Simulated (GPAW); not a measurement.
# Bilayer T-MgBr2: surface electronic structure

Aim: the bands that angle-resolved photoemission would see on bilayer T-MgBr2, and the vacuum level.

Method: DFT, PBEsol, PAW datasets of GPAW, plane waves, scalar-relativistic, in GPAW 26.7.0.

Report form: the programs' logs are mostly left out.

The database entry behind the starting cell has ideal inner coordinates that were not refined, so it need not match the best structure at ambient conditions.

### 1. The starting structure

It takes space group P-3m1 (No. 164, trigonal). Conventional cell: a = 3.810 Å, b = 3.810 Å, c = 6.260 Å, α = 90.00°, β = 90.00°, γ = 120.00°. Br has 3 Mg at 2.70 Å nearest. Mg has 6 Br at 2.70 Å nearest. Farther neighbours and most contacts between anions are not listed.

Coordinates:

```cif
data_structure
_symmetry_space_group_name_H-M 'P 1'
_symmetry_Int_Tables_number 1
_cell_length_a 3.8100
_cell_length_b 3.8100
_cell_length_c 6.2600
_cell_angle_alpha 90.000
_cell_angle_beta 90.000
_cell_angle_gamma 120.000
_cell_volume 78.70
loop_
_atom_site_label
_atom_site_type_symbol
_atom_site_fract_x
_atom_site_fract_y
_atom_site_fract_z
_atom_site_occupancy
Br1 Br 0.66667 0.33333 0.75000 1
Br2 Br 0.33333 0.66667 0.25000 1
Mg3 Mg 0.00000 0.00000 0.00000 1
```

### 2. The crystal that the slab is cut from

The crystal itself, as given and without relaxation, is the reference for what the surface changes.

File run.py:

```python
import json
import numpy as np
from ase import Atoms
from ase.parallel import paropen
from gpaw import GPAW, PW, FermiDirac, Mixer, MixerDif, setup_paths

setup_paths.insert(0, '.')
atoms = Atoms(['Br', 'Br', 'Mg'],
              cell=[[3.81, 0.0, 0.0], [-1.905, 3.299557, 0.0], [0.0, 0.0, 6.26]],
              scaled_positions=[[0.666667, 0.333333, 0.75], [0.333333, 0.666667, 0.25], [0.0, 0.0, 0.0]],
              pbc=(True, True, True))
params = dict(mode=PW(420),
              xc='PBEsol',
              kpts={'size': (6, 6, 4), 'gamma': True},
              occupations=FermiDirac(0.02),
              nbands=-4,
              maxiter=200,
              txt='gs.txt')
atoms.calc = calc = GPAW(**params)
atoms.get_potential_energy()
ef = calc.get_fermi_level()
nk, ns = len(calc.get_ibz_k_points()), calc.get_number_of_spins()
out = dict(free=atoms.get_potential_energy(force_consistent=True), ef=ef, nel=calc.get_number_of_electrons(), cell=atoms.cell[:], frac=atoms.get_scaled_positions(wrap=False),
           eig=[[calc.get_eigenvalues(k, s) for k in range(nk)] for s in range(ns)], forces=atoms.get_forces(apply_constraint=False))
with paropen('out.json', 'w') as f:
    json.dump(out, f, default=lambda a: a.tolist())
```

Run with:

```
> gpaw-setup -f PBEsol Br > setup.log
> gpaw-setup -f PBEsol Mg > setup.log
> OMP_NUM_THREADS=1 mpirun -n 4 gpaw python run.py > run.log
```

It took 8.9 s on 4 MPI ranks of AMD EPYC 7R43, shared host.

Numbers from this step:

```yaml
free_energy: -9.942 eV
fermi_energy: 3.284 eV
gap_on_the_k_mesh: 4.129 eV
```

At this level the gap is 4.13 eV on the k-mesh of the self-consistent run, which can miss the band edges.

### 3. Relaxing the atoms

System of this step: MgBr2. The cell holds 6 atoms: 4 Br and 2 Mg. Its edges and angles: a = 3.810 Å, b = 3.810 Å, c = 24.390 Å, α = 90.0°, β = 90.0°, γ = 120.0°. It derives from MgBr2. How the cell was made: sheets cut from a layered crystal; 2 sheets. Regions: L1, 1 atom (1 Br); L2, 1 atom (1 Mg); L3, 1 atom (1 Br); rest, 3 atoms (2 Br and 1 Mg). Vacuum lies along c.

The cut or typed positions aren't at rest, and spectra shift with geometry, so the relaxation comes first.

File run.py:

```python
import json
import numpy as np
from ase import Atoms
from ase.parallel import paropen
from gpaw import GPAW, PW, FermiDirac, Mixer, MixerDif, setup_paths
from ase.constraints import FixAtoms
from ase.optimize import BFGS

setup_paths.insert(0, '.')
atoms = Atoms(['Br', 'Mg', 'Br', 'Br', 'Mg', 'Br'],
              cell=[[3.81, 0.0, 0.0], [-1.905, 3.299557, 0.0], [0.0, 0.0, 24.39]],
              scaled_positions=[[0.333333, 0.666667, 0.692497], [0.0, 0.0, 0.628331], [0.666667, 0.333333, 0.564166], [0.333333, 0.666667, 0.435834], [0.0, 0.0, 0.371669], [0.666667, 0.333333, 0.307503]],
              pbc=(True, True, True))
params = dict(mode=PW(420),
              xc='PBEsol',
              kpts={'size': (6, 6, 1), 'gamma': True},
              occupations=FermiDirac(0.02),
              nbands=-8,
              maxiter=200,
              txt='gs.txt',
              mixer=Mixer(0.05, 8, 80))
atoms.calc = calc = GPAW(**params)
opt = BFGS(atoms, trajectory='relax.traj', logfile='relax.log')
done = opt.run(fmax=0.03, steps=45)
atoms.get_potential_energy()
ef = calc.get_fermi_level()
nk, ns = len(calc.get_ibz_k_points()), calc.get_number_of_spins()
out = dict(free=atoms.get_potential_energy(force_consistent=True), ef=ef, nel=calc.get_number_of_electrons(), cell=atoms.cell[:], frac=atoms.get_scaled_positions(wrap=False),
           eig=[[calc.get_eigenvalues(k, s) for k in range(nk)] for s in range(ns)], forces=atoms.get_forces(apply_constraint=False), done=bool(done))
out['v'] = calc.get_electrostatic_potential().mean(axis=(0, 1))
with paropen('out.json', 'w') as f:
    json.dump(out, f, default=lambda a: a.tolist())
```

Run time: 59 s. Hardware: 4 MPI ranks.

Step by step:

```tsv
step	energy less that of the first step (eV)	largest force (eV/Å)
1	0.0000	0.3976
2	-0.0073	0.3631
3	-0.0451	0.0401
4	-0.0455	0.0275
```

The atoms that moved most (Å):

```tsv
atom	dx	dy	dz	length
Br4	0.000	0.000	-0.066	0.066
Br3	0.000	0.000	0.066	0.066
Br1	0.000	0.000	-0.056	0.056
Br6	0.000	0.000	0.056	0.056
```

Final coordinates:

```xyz
6
Lattice="3.8100 0.0000 0.0000 -1.9050 3.2996 0.0000 0.0000 0.0000 24.3900" Properties=species:S:1:pos:R:3
Br    0.0000    2.1997   16.8343
Mg    0.0000    0.0000   15.3279
Br    1.9050    1.0999   13.8263
Br    0.0000    2.1997   10.5637
Mg    0.0000    0.0000    9.0621
Br    1.9050    1.0999    7.5557
```

Numbers from this step:

```yaml
free_energy: -19.93 eV
fermi_energy: -0.7074 eV
gap_on_the_k_mesh: 4.635 eV
ionisation_potential_upper_face: 7.336 eV
upper_vacuum_level_less_the_lowest_empty_level_kohn_sham_affinity: 2.701 eV
ionisation_potential_lower_face: 7.336 eV
```

The relaxation ends 7.6 meV an atom lower, with a reported largest force of 0.027 eV/Å.

### 4. Layer-resolved bands, DOS and potential

The main run: bands along the zone's path, each state's share in the top and middle regions, the DOS and the planar potential.

File run.py:

```python
import json
import numpy as np
from ase import Atoms
from ase.parallel import paropen
from gpaw import GPAW, PW, FermiDirac, Mixer, MixerDif, setup_paths

setup_paths.insert(0, '.')
atoms = Atoms(['Br', 'Mg', 'Br', 'Br', 'Mg', 'Br'],
              cell=[[3.81, 0.0, 0.0], [-1.905, 3.299557, 0.0], [0.0, 0.0, 24.39]],
              scaled_positions=[[0.333333, 0.666667, 0.690212], [-0.0, 0.0, 0.628449], [0.666667, 0.333333, 0.566884], [0.333333, 0.666667, 0.433116], [0.0, -0.0, 0.371551], [0.666667, 0.333333, 0.309788]],
              pbc=(True, True, True))
params = dict(mode=PW(420),
              xc='PBEsol',
              kpts={'size': (12, 12, 1), 'gamma': True},
              occupations=FermiDirac(0.02),
              nbands=-10,
              maxiter=200,
              txt='gs.txt',
              mixer=Mixer(0.05, 8, 80))
atoms.calc = calc = GPAW(**params)
atoms.get_potential_energy()
ef = calc.get_fermi_level()
nk, ns = len(calc.get_ibz_k_points()), calc.get_number_of_spins()
out = dict(free=atoms.get_potential_energy(force_consistent=True), ef=ef, nel=calc.get_number_of_electrons(), cell=atoms.cell[:], frac=atoms.get_scaled_positions(wrap=False),
           eig=[[calc.get_eigenvalues(k, s) for k in range(nk)] for s in range(ns)], forces=atoms.get_forces(apply_constraint=False))
out['v'] = calc.get_electrostatic_potential().mean(axis=(0, 1))
out['site_potential'] = calc.get_atomic_electrostatic_potentials()
dos = calc.dos(shift_fermi_level=False)
e = ef + np.arange(-30, 12, 0.05)
out['e'], out['dos'] = e - ef, dos.raw_dos(e, width=0.12)
kpts = [[0.333333, 0.333333, 0.0], [0.316667, 0.316667, 0.0], [0.3, 0.3, 0.0], [0.283333, 0.283333, 0.0], ..., [0.35, 0.3, 0.0]]  # list cut here
bands = calc.fixed_density(kpts=kpts, symmetry='off', txt='bands.txt', convergence={'bands': -2})
out['band_e'] = [[bands.get_eigenvalues(k, s) for k in range(len(kpts))] for s in range(ns)]
bands.write('bands.gpw', mode='all')
with paropen('out.json', 'w') as f:
    json.dump(out, f, default=lambda a: a.tolist())
```

It took 2.9 min on 4 MPI ranks.

Numbers from this step:

- Fermi energy: -0.6474 eV
- ionisation potential, upper face: 7.337 eV
- upper vacuum level less the lowest empty level (Kohn–Sham affinity): 2.702 eV
- ionisation potential, lower face: 7.337 eV

A(k,E), total over k along the path and E. Zero: valence-band maximum.

Values in eV⁻¹, 12 rows by 16 columns, each cell a mean:
```
1.1 1.4 2.1 2.9 2.8 2.4 1.7 1.9 2.7 2.1 1.9 2.3 2.6 2.4 1.2 1.0
0.9 1.0 0.8 0.9 1.6 1.8 1.9 2.0 1.7 1.7 1.9 1.8 1.6 1.7 1.5 1.0
0.1 0.1 0.1 0.1 0.2 0.9 1.5 1.2 0.4 0.1 0.2 0.4 0.6 0.3 0.1 0.1
0.0 0.0 0.0 0.1 0.1 0.1 0.2 0.1 0.1 0.1 0.1 0.1 0.1 0.1 0.1 0.0
0.0 0.0 0.1 0.1 0.1 0.1 0.1 0.1 0.1 0.1 0.1 0.1 0.1 0.1 0.0 0.0
0.1 0.1 0.1 0.1 0.1 0.2 0.2 0.2 0.1 0.1 0.1 0.1 0.1 0.1 0.1 0.1
0.2 0.3 0.3 0.5 0.8 1.4 2.2 1.8 1.2 0.7 0.5 0.4 0.3 0.3 0.2 0.2
3.1 3.0 3.8 4.6 5.4 6.5 6.2 6.4 6.0 5.0 4.5 4.3 4.2 3.7 3.2 3.1
2.5 3.3 3.1 3.1 2.6 0.9 0.5 0.6 1.7 2.7 2.4 2.5 2.6 3.1 3.3 2.5
4.5 3.6 3.1 2.3 1.7 1.5 1.4 1.4 1.6 2.0 2.9 2.3 2.0 2.1 3.0 4.4
0.5 0.5 0.4 0.3 0.2 0.3 0.4 0.4 0.3 0.2 0.4 1.2 1.6 1.5 1.0 0.5
0.1 0.1 0.1 0.1 0.1 0.1 0.1 0.1 0.1 0.1 0.1 0.1 0.1 0.1 0.1 0.1
```
Columns: k along the path (Å⁻¹) from 0 to 2.60; rows upwards: E (eV) from -5.34 to 7.44.

A(k,E), top over k along the path and E. Zero: valence-band maximum.

Values in eV⁻¹, 12 rows by 16 columns, each cell a mean:
```
0.39 0.48 0.71 1.00 0.91 0.71 0.51 0.57 0.83 0.70 0.64 0.77 0.88 0.78 0.37 0.38
0.33 0.35 0.27 0.30 0.53 0.56 0.55 0.58 0.55 0.57 0.62 0.59 0.51 0.56 0.51 0.34
0.02 0.03 0.03 0.03 0.06 0.27 0.47 0.39 0.13 0.05 0.06 0.13 0.21 0.09 0.03 0.03
0.01 0.01 0.02 0.02 0.02 0.03 0.05 0.04 0.02 0.02 0.02 0.02 0.03 0.02 0.02 0.01
0.01 0.01 0.02 0.02 0.02 0.02 0.03 0.03 0.02 0.02 0.02 0.02 0.02 0.02 0.02 0.01
0.02 0.02 0.03 0.03 0.04 0.04 0.05 0.05 0.04 0.03 0.03 0.03 0.03 0.03 0.02 0.02
0.07 0.08 0.10 0.14 0.23 0.41 0.62 0.52 0.33 0.21 0.14 0.11 0.09 0.08 0.07 0.07
0.93 0.89 1.11 1.31 1.52 1.84 1.73 1.81 1.70 1.41 1.30 1.24 1.23 1.09 0.96 0.94
0.71 0.98 0.92 0.94 0.76 0.26 0.14 0.17 0.48 0.82 0.72 0.75 0.77 0.91 0.96 0.72
1.33 1.07 0.92 0.69 0.55 0.50 0.48 0.49 0.53 0.63 0.87 0.71 0.60 0.64 0.90 1.32
0.14 0.16 0.12 0.08 0.08 0.11 0.13 0.12 0.09 0.08 0.13 0.35 0.46 0.43 0.28 0.14
0.03 0.03 0.02 0.02 0.02 0.02 0.02 0.02 0.02 0.02 0.02 0.03 0.03 0.03 0.03 0.03
```
Columns: k along the path (Å⁻¹) from 0 to 2.60; rows upwards: E (eV) from -5.34 to 7.44.

A(k,E), middle over k along the path and E. Zero: valence-band maximum.

Values in eV⁻¹, 12 rows by 16 columns, each cell a mean:
```
0.27 0.38 0.58 0.69 0.67 0.39 0.09 0.19 0.60 0.55 0.56 0.68 0.77 0.73 0.37 0.26
0.25 0.26 0.20 0.25 0.45 0.55 0.68 0.65 0.47 0.50 0.53 0.53 0.48 0.46 0.39 0.26
0.02 0.02 0.02 0.02 0.05 0.29 0.43 0.38 0.14 0.04 0.05 0.12 0.18 0.08 0.03 0.02
0.01 0.01 0.01 0.02 0.02 0.03 0.05 0.04 0.03 0.02 0.02 0.02 0.02 0.02 0.02 0.01
0.01 0.02 0.02 0.02 0.02 0.03 0.03 0.03 0.03 0.02 0.02 0.02 0.02 0.02 0.02 0.02
0.03 0.03 0.03 0.04 0.05 0.06 0.07 0.06 0.05 0.04 0.04 0.03 0.03 0.03 0.03 0.03
0.08 0.09 0.12 0.18 0.31 0.56 0.86 0.71 0.45 0.29 0.19 0.14 0.12 0.11 0.09 0.08
1.10 1.08 1.39 1.79 2.10 2.55 2.46 2.55 2.33 1.95 1.73 1.60 1.55 1.37 1.17 1.10
0.94 1.23 1.14 1.09 0.97 0.35 0.17 0.22 0.65 0.98 0.85 0.92 0.96 1.14 1.21 0.94
1.61 1.30 1.13 0.81 0.52 0.43 0.39 0.41 0.47 0.68 1.03 0.83 0.68 0.73 1.07 1.59
0.17 0.20 0.14 0.09 0.08 0.11 0.14 0.13 0.09 0.08 0.15 0.44 0.60 0.56 0.36 0.18
0.03 0.03 0.03 0.02 0.02 0.02 0.02 0.02 0.02 0.02 0.03 0.03 0.04 0.04 0.03 0.03
```
Columns: k along the path (Å⁻¹) from 0 to 2.60; rows upwards: E (eV) from -5.34 to 7.44.

Peaks of A(k,E) at the labelled points: for each region the eleven nearest the zero at most, each over 6 % of that point's highest, and the highest may be left out; weight and spread sum the levels within three half widths or 0.3 eV, so near peaks share levels. Peaks of the spectral function, the first 40 of 70 rows:

```tsv
point	weight on	E (eV)	A (1/eV)	weight near the peak	rms spread of levels (eV)
K	total	-2.96	4.664	4	0.212
K	total	-2.52	6.711	5	0.205
K	total	-2.42	6.663	4	0.096
K	total	-1.86	4.06	2	0.077
K	total	-0.84	5.298	4	0.151
K	total	-0.56	5.241	4	0.151
K	total	6.18	2.384	2	0.224
K	total	6.62	2.417	2	0.224
K	top	-2.96	1.378	1.105	0.21
K	top	-2.4	2.097	1.208	0.095
K	top	-1.88	1.156	0.55	0.077
K	top	-0.84	1.662	1.207	0.151
K	top	-0.56	1.515	1.207	0.151
K	top	6.18	0.827	0.724	0.224
K	top	6.62	0.907	0.724	0.224
K	middle	-2.98	1.695	1.592	0.214
K	middle	-2.56	2.557	1.728	0.191
K	middle	-1.82	1.619	0.828	0.077
K	middle	-0.84	1.75	1.404	0.151
K	middle	-0.56	1.957	1.404	0.151
K	middle	6.18	0.654	0.492	0.222
K	middle	6.62	0.536	0.492	0.222
Γ	total	-3.18	2.443	2	0.201
Γ	total	-2.8	2.462	2	0.201
Γ	total	-0.84	3.227	1	0
Γ	total	-0.32	11.01	9	0.16
Γ	total	-0.04	10.92	9	0.16
Γ	total	4.64	2.35	1	0
Γ	total	5.22	2.464	1	0
Γ	total	5.98	4.405	2	0.011
Γ	total	7.08	2.978	2	0.113
Γ	total	7.24	2.976	2	0.113
Γ	top	-3.18	0.762	0.68	0.2
Γ	top	-2.8	0.897	0.68	0.2
Γ	top	-0.84	0.987	0.326	0
Γ	top	-0.32	2.964	2.487	0.157
Γ	top	-0.04	3.147	2.487	0.157
Γ	top	4.64	0.7	0.294	0
Γ	top	5.22	0.9	0.379	0
Γ	top	5.96	1.192	0.536	0.011
```

The planar mean, electrostatic potential oscillates, so the rows of the table below give means over windows of 1 Å about each position, cut where the curve ends. Its maxima inside the range that stand out by 2 % of the span (Å: eV): 8.4: -0.573, 9.8: -0.642, 12.2: 6.89, 14.6: -0.642, 16.0: -0.573. Its minima: 7.6: -10.1, 9.0: -4.08, 10.6: -10.2, 13.8: -10.2, 15.3: -4.08, 16.8: -10.1.

From the valence-band maximum. Table of planar mean, electrostatic potential by z; means over each step:

z (Å), planar mean, electrostatic potential (eV) and a bar from the least value:
```
        0        7.3 ##############################
        1        7.3 ##############################
        2        7.3 ##############################
        3        7.3 ##############################
        4        7.3 ##############################
        5        7.3 ##############################
        6        6.9 #############################
        7       -0.9 #############
        8       -4.8 ####
        9       -2.7 #########
       10       -3.8 ######
       11       -2.7 #########
       12        6.5 ############################
       13        2.9 #####################
       14       -6.8 
       15       -2.3 #########
       16       -2.2 ##########
       17       -6.0 ##
       18        5.7 ###########################
       19        7.3 ##############################
       20        7.3 ##############################
       21        7.3 ##############################
       22        7.3 ##############################
       23        7.3 ##############################
       24        7.3 ##############################
```

The DOS has structure finer than the step of the table below, so its rows give means over 0.5 eV, whole bins alone (the curve runs from -15.0 to 7.91 eV). Peaks (eV: height): -12.99: 18.9, -2.79: 7.77, -0.49: 16.8, 6.21: 5.23, 7.61: 7.63.

The DOS by E, zero at the valence-band maximum; means over each step:

```tsv
E (eV)	DOS (states/eV/cell)
-14.5	0
-14.0	0.137
-13.5	3.54
-13.0	12.0
-12.5	0.311
-12.0	0
-11.5	0
-11.0	0
-10.5	0
-10.0	0
-9.5	0
-9.0	0
-8.5	0
-8.0	0
-7.5	0
-7.0	0
-6.5	0
-6.0	0
-5.5	0
-5.0	0
-4.5	0
-4.0	8.0e-4
-3.5	1.81
-3.0	7.06
-2.5	4.84
-2.0	3.27
-1.5	6.69
-1.0	8.11
-0.5	13.0
0.0	3.19
0.5	0.00144
1.0	0
1.5	0
2.0	0
2.5	0
3.0	0
3.5	0
4.0	0
4.5	0.0290
5.0	0.205
5.5	1.72
6.0	3.92
6.5	3.96
7.0	3.96
7.5	6.08
```

Electrostatic potential energy averaged over the atom's compensation charge by atom:

```tsv
atom	electrostatic potential energy averaged over the atom's compensation charge (eV)
Br1	-117
Mg2	-57
Br3	-117
Br4	-117
Mg5	-57
Br6	-117
```

States with weight above 0.08 nearest the zero at K of the zone, within the window kept, -3.5 to 7.5 eV (levels that the program groups as degenerate share a row):

```tsv
E (eV)	weight, total	weight, top	weight, middle
-3.04	1.00	0.27	0.41
-2.94	1.00	0.32	0.32
-2.57	2.00	0.51	0.87
-2.38	2.00	0.69	0.54
-1.90	1.00	0.29	0.38
-1.75	1.00	0.26	0.45
-0.85	2.00	0.64	0.63
-0.55	2.00	0.56	0.77
6.17	1.00	0.34	0.28
6.62	1.00	0.38	0.21
```

States with weight above 0.08 nearest the zero at Γ of the zone, within the window kept, -3.5 to 7.5 eV (levels that the program groups as degenerate share a row):

```tsv
E (eV)	weight, total	weight, top	weight, middle
-3.19	1.00	0.30	0.34
-2.79	1.00	0.38	0.22
-0.86	1.00	0.33	0.30
-0.38	2.00	0.46	0.99
-0.33	2.00	0.57	0.78
-0.19	1.00	0.29	0.36
-0.04	2.00	0.64	0.66
0.00	2.00	0.53	0.87
4.63	1.00	0.29	0.36
5.21	1.00	0.38	0.19
```

States with weight above 0.08 nearest the zero at M of the zone, within the window kept, -3.5 to 7.5 eV (levels that the program groups as degenerate share a row):

```tsv
E (eV)	weight, total	weight, top	weight, middle
-2.98	1.00	0.33	0.31
-2.79	1.00	0.30	0.36
-1.46	1.00	0.28	0.38
-1.19	1.00	0.25	0.46
-1.12	1.00	0.35	0.26
-1.11	1.00	0.31	0.35
-0.65	1.00	0.27	0.40
-0.62	1.00	0.33	0.30
-0.51	1.00	0.31	0.36
-0.41	1.00	0.25	0.46
```

The largest force component on a free atom is 0.028 eV/Å, so the atoms are at rest for these settings too.

### 5. What came out

```json
{
  "ionisation potential": "7.34 eV",
  "electron affinity (Kohn–Sham)": "2.70 eV"
}
```

**Reading.** The valence top of bilayer T-MgBr2 lies 7.34 eV below the vacuum and the lowest empty level 2.70 eV. The gap on the path is direct at Γ. The scalar-relativistic gap is 0.51 eV wider than in the crystal as given, the usual direction, since the bands that disperse along the stacking narrow in few sheets; relaxation of the sheet may add to it. The in-plane lattice is the parent's, not this functional's own, and band edges are sensitive to such strain. The affinity uses the Kohn–Sham gap, which is too small, so the true affinity is lower and the true ionisation potential usually higher.

[Logs are printed without paths, hosts, clocks, repeated set-up lines and the standing remarks that a program may print on its own settings, such as how far it seeks lower states.]

[Hosts, paths, dates, database ids (printed as entryN), source tags and the programs' standing remarks are cut or masked in the printed files.]

[Maps of the electrostatic potential energy from the unnamed code leave out the sawtooth potential of an applied field or a dipole correction, so their vacuum need not be flat; work functions include it.]
